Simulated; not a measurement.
# Magnetic state of MnH2O2 (Pyrochroite) from several starts, part 2 of 2

A self-consistent run ends on one state, which hangs on the start. Several orders of MnH2O2 (Pyrochroite) are therefore started and their energies compared.

Plane-wave spin-polarised DFT; first run at PBEsol with U = 4 eV on Mn d; each input names its own settings.

So far, largest site moment (μB): step 2 (order 1, typed as ferro +) 4.19; step 3 (order 2, typed as antiferro q=(0,1/2,0) +−) 4.18; step 4 (order 3, typed as antiferro q=(0,1/2,1/2) +−) 4.18.

## (5) Run 4 (antiferro q=(0,0,1/2) +−)

Level of this step: PBEsol with U = 4 eV on Mn d; plane-wave spin-polarised DFT, collinear, default PAW files, self-consistent single point.

To compare like with like, the orbital state of the lowest run so far is carried over.

This order needs a doubled cell of 10 atoms.

This run holds the same structure in another cell (b 6.500 → 3.250 Å, c 5.535 → 8.960 Å, α 54.0 → 90.0°, β 107.1 → 90.0°).

The input, input.yaml:

```yaml
crystal:
  lattice:
    - [3.25, 0.0, 0.0]
    - [-1.625, 2.8145825623, 0.0]
    - [0.0, 0.0, 8.96]
  atoms:
    - { symbol: Mn, position: [0.0, 0.0, 0.0], spin: 4.5 }
    - { symbol: Mn, position: [0.0, 0.0, 0.5], spin: -4.5 }
    - { symbol: H, position: [0.3333333333, 0.6666666667, 0.223] }
    - { symbol: H, position: [0.3333333333, 0.6666666667, 0.723] }
    - { symbol: H, position: [0.6666666667, 0.3333333333, 0.277] }
    - { symbol: H, position: [0.6666666667, 0.3333333333, 0.777] }
    - { symbol: O, position: [0.3333333333, 0.6666666667, 0.113] }
    - { symbol: O, position: [0.3333333333, 0.6666666667, 0.613] }
    - { symbol: O, position: [0.6666666667, 0.3333333333, 0.387] }
    - { symbol: O, position: [0.6666666667, 0.3333333333, 0.887] }
magnetization:
  spin_polarized: true
kpoints:
  mp_grid: { grid: [8, 8, 3] }
hamiltonian:
  xc: pbesol
  hubbard:
    occupation_matrices:
      a0_more:
        matrix:
          - [0.9947, 0.0, 0.0004, 0.0, 0.0]
          - [0.0, 0.9947, 0.0, 0.0, -0.0023]
          - [0.0004, 0.0, 0.9956, -0.0024, 0.0]
          - [0.0, 0.0, -0.0024, 0.9944, 0.0]
          - [0.0, -0.0023, 0.0, 0.0, 0.9943]
      a0_less:
        matrix:
          - [0.016, 0.0, -0.0009, -0.0002, 0.0]
          - [0.0, 0.078, 0.0, 0.0, 0.0385]
          - [-0.0009, 0.0, 0.0752, 0.0388, 0.0]
          - [-0.0002, 0.0, 0.0388, 0.0604, 0.0]
          - [0.0, 0.0385, 0.0, 0.0, 0.0604]
    sites:
      - { site: 0, l: d, u_eff: 4.0, starting_ns: [{ spin: up, occupation_matrix: a0_more }, { spin: down, occupation_matrix: a0_less }] }
      - { site: 1, l: d, u_eff: 4.0, starting_ns: [{ spin: up, occupation_matrix: a0_less }, { spin: down, occupation_matrix: a0_more }] }
    projectors: ortho-atomic
scf:
  occupations: { method: fermi_dirac, width: 0.02 }
  lower_state_search: "off"
checkpoint:
  write: ground.run
  compress: false
  write_wavefunctions: false
  write_every: 100000
```

Launch:

```bash
> dft run input.yaml --threads 8 --pin off --max-ram 15360MiB --backend cpu --events-out ev --progress --plain --runs-dir out
```

Numbers of over 12 decimals in the logs are rounded to 6 here.

Log:

```text
[...]
Free energy (F): -10042.729357 eV
[...]
Internal energy: -10042.729357 eV  (E = F + TS)
E sigma→0 (E₀):  -10042.729357 eV
Fermi energy:    8.600023 eV
[...]
--- Specified on-site occupations, and those of the state reported ---
  electrons in the specified blocks: 10.5274 specified, 10.5231 found
[...]
Occupation matrices written to <dir>
[key lines of the parts left out:]
SCF converged after 12 iterations
Magnetization: 0.0000 μB (29.0000 up, 29.0000 down)
```

The job ended after 2 s (8 threads of Arm Neoverse V2, shared host; peak memory 0.68 GiB).

The run ends antiferromagnetic, with moments up to 4.18 μB, 0.373 meV an atom below the first run in free energy.

## (6) Run 5 (ferro +)

The same order again, its shells started from the orbital state of the lowest run.

The input, input.yaml:

```yaml
crystal:
  lattice:
    - [3.25, 0.0, 0.0]
    - [-1.625, 2.8145825623, 0.0]
    - [0.0, 0.0, 4.48]
  atoms:
    - { symbol: Mn, position: [0.0, 0.0, 0.0], spin: 4.5 }
    - { symbol: H, position: [0.3333333333, 0.6666666667, 0.446] }
    - { symbol: H, position: [0.6666666667, 0.3333333333, 0.554] }
    - { symbol: O, position: [0.3333333333, 0.6666666667, 0.226] }
    - { symbol: O, position: [0.6666666667, 0.3333333333, 0.774] }
magnetization:
  spin_polarized: true
kpoints:
  mp_grid: { grid: [8, 8, 6] }
hamiltonian:
  xc: pbesol
  hubbard:
    occupation_matrices:
      a0_more:
        matrix:
          - [0.9947, 0.0, 0.0004, 0.0, 0.0]
          - [0.0, 0.9947, 0.0, 0.0, -0.0023]
          - [0.0004, 0.0, 0.9956, -0.0024, 0.0]
          - [0.0, 0.0, -0.0024, 0.9944, 0.0]
          - [0.0, -0.0023, 0.0, 0.0, 0.9943]
      a0_less:
        matrix:
          - [0.016, 0.0, -0.0009, -0.0002, 0.0]
          - [0.0, 0.078, 0.0, 0.0, 0.0385]
          - [-0.0009, 0.0, 0.0752, 0.0388, 0.0]
          - [-0.0002, 0.0, 0.0388, 0.0604, 0.0]
          - [0.0, 0.0385, 0.0, 0.0, 0.0604]
    sites:
      - { site: 0, l: d, u_eff: 4.0, starting_ns: [{ spin: up, occupation_matrix: a0_more }, { spin: down, occupation_matrix: a0_less }] }
    projectors: ortho-atomic
scf:
  occupations: { method: fermi_dirac, width: 0.02 }
  lower_state_search: "off"
checkpoint:
  write: ground.run
  compress: false
  write_wavefunctions: false
  write_every: 100000
```

Log:

```text
[...]
Crystal: 5 atoms, lattice volume = 40.980 Å³
Basis set: ecut = 420 eV, 795 PW (Γ)
Bands: 22, of which v1, the nominal top of the filled ones, is band 15 counted from 1 (14 counted from 0)
Symmetry: 4 space group operations
k-points: 114 of 384
[...]
Starting moments: Σ|m| = 4.5 μB on 1 of 5 sites
[...]
Free energy (F): -5021.362815 eV
[...]
Internal energy: -5021.362815 eV  (E = F + TS)
E sigma→0 (E₀):  -5021.362815 eV
Fermi energy:    8.509650 eV
[...]
--- Specified on-site occupations, and those of the state reported ---
  electrons in the specified blocks: 5.2637 specified, 5.2611 found
[...]
Occupation matrices written to <dir>
[key lines of the parts left out:]
SCF converged after 12 iterations
Magnetization: 5.0000 μB (17.0000 up, 12.0000 down)
```

The job ended after 1.6 s (8 threads; peak memory 0.47 GiB; 11 s of CPU time).

The run ends ferromagnetic, with moments up to 4.19 μB.

It ends on the same state as the earlier run of this order.

## (7) Ranking

Lowest of the starts tried; no proof of the ground state. Ranking, by row:

```tsv
typed order	final state	order kept	energy over the lowest (meV an atom)	energy (meV a magnetic atom)	largest moment (μB)	net moment (μB a cell)	atoms
antiferro q=(0,1/2,0) +-	antiferromagnetic	yes	0	0	4.177	0	10
antiferro q=(0,1/2,1/2) +-	antiferromagnetic	yes	0.07	0.351	4.177	0	10
antiferro q=(0,0,1/2) +-	antiferromagnetic	yes	1.264	6.32	4.185	0	10
ferro +	ferromagnetic	yes	1.637	8.184	4.186	5	5
```

## (8) Against a Heisenberg model

Couplings from a run on the lowest state (constrained moments), the nearest shells, then any above a tenth of the largest J:

```tsv
pair	distance (Å)	mean J (meV)	range within the shell (meV)
Mn–Mn	3.25	-1.25	1.3
Mn–Mn	4.48	0.00932	0
Mn–Mn	5.53	-0.0197	0.012
Mn–Mn	5.63	0.00173	0.0053
Mn–Mn	6.50	-0.136	0
Mn–Mn	7.19	-0.0523	0.099
Mn–Mn	7.89	-0.00111	0
Mn–Mn	8.60	3.1e-4	0
```

With E = −Σ J e·e over ordered pairs, summed pair by pair out to 11.26 Å, the orders cost (meV a magnetic atom):

```tsv
typed order	self-consistent	from the couplings
antiferro q=(0,1/2,0) +-	0.0	0.0
antiferro q=(0,1/2,1/2) +-	0.4	0.7
antiferro q=(0,0,1/2) +-	6.3	13.1
ferro +	8.2	14.8
```

## (9) Outcome

| Quantity | Value |
| --- | --- |
| lowest state found | antiferromagnetic (typed antiferro q=(0,1/2,0) +−) |
| largest site moment in that state | 4.18 μB |
| net moment a cell in that state | 0 μB |
| next state | antiferromagnetic, 0.351 meV a magnetic atom higher |

Of the runs that finished, the antiferromagnetic state from the start «antiferro q=(0,1/2,0) +−» lies lowest, with moments up to 4.18 μB, 0.35 meV a magnetic atom below the next, another antiferromagnetic state. The two lowest states lie so close that the mesh, the functional or spin–orbit coupling could swap them. The moments on Mn change by no more than 1 % between the orders, so they keep their size. The couplings rank the orders as the self-consistent runs do; the largest miss is 6.75 meV, on an order at 6.32 meV.

What this leaves open: The k meshes of the cells are not all equivalent, which blurs small differences. Only 4 distinct end states were reached, which is no proof of the ground state: further patterns and wavevectors are not in the ranking. The cell is a database entry; whether it is the phase that this substance takes at low temperature was not checked, so the results belong to this structure alone. The program's own search for lower states was off in the run that this rests on.

[Logs and program files are shortened in this print: banners, set-up blocks, solver, clock and traceback lines can be left out without a mark of their own.]

[Logs are printed without paths, hosts, clocks, repeated set-up lines and the standing remarks that a program may print on its own settings, such as how far it seeks lower states.]

[Hosts, paths, dates, database ids (printed as entryN), source tags and the programs' standing remarks are cut or masked in the printed files.]

[Where a cell is said to come from a database of computed structures, the database is the Materials Project.]
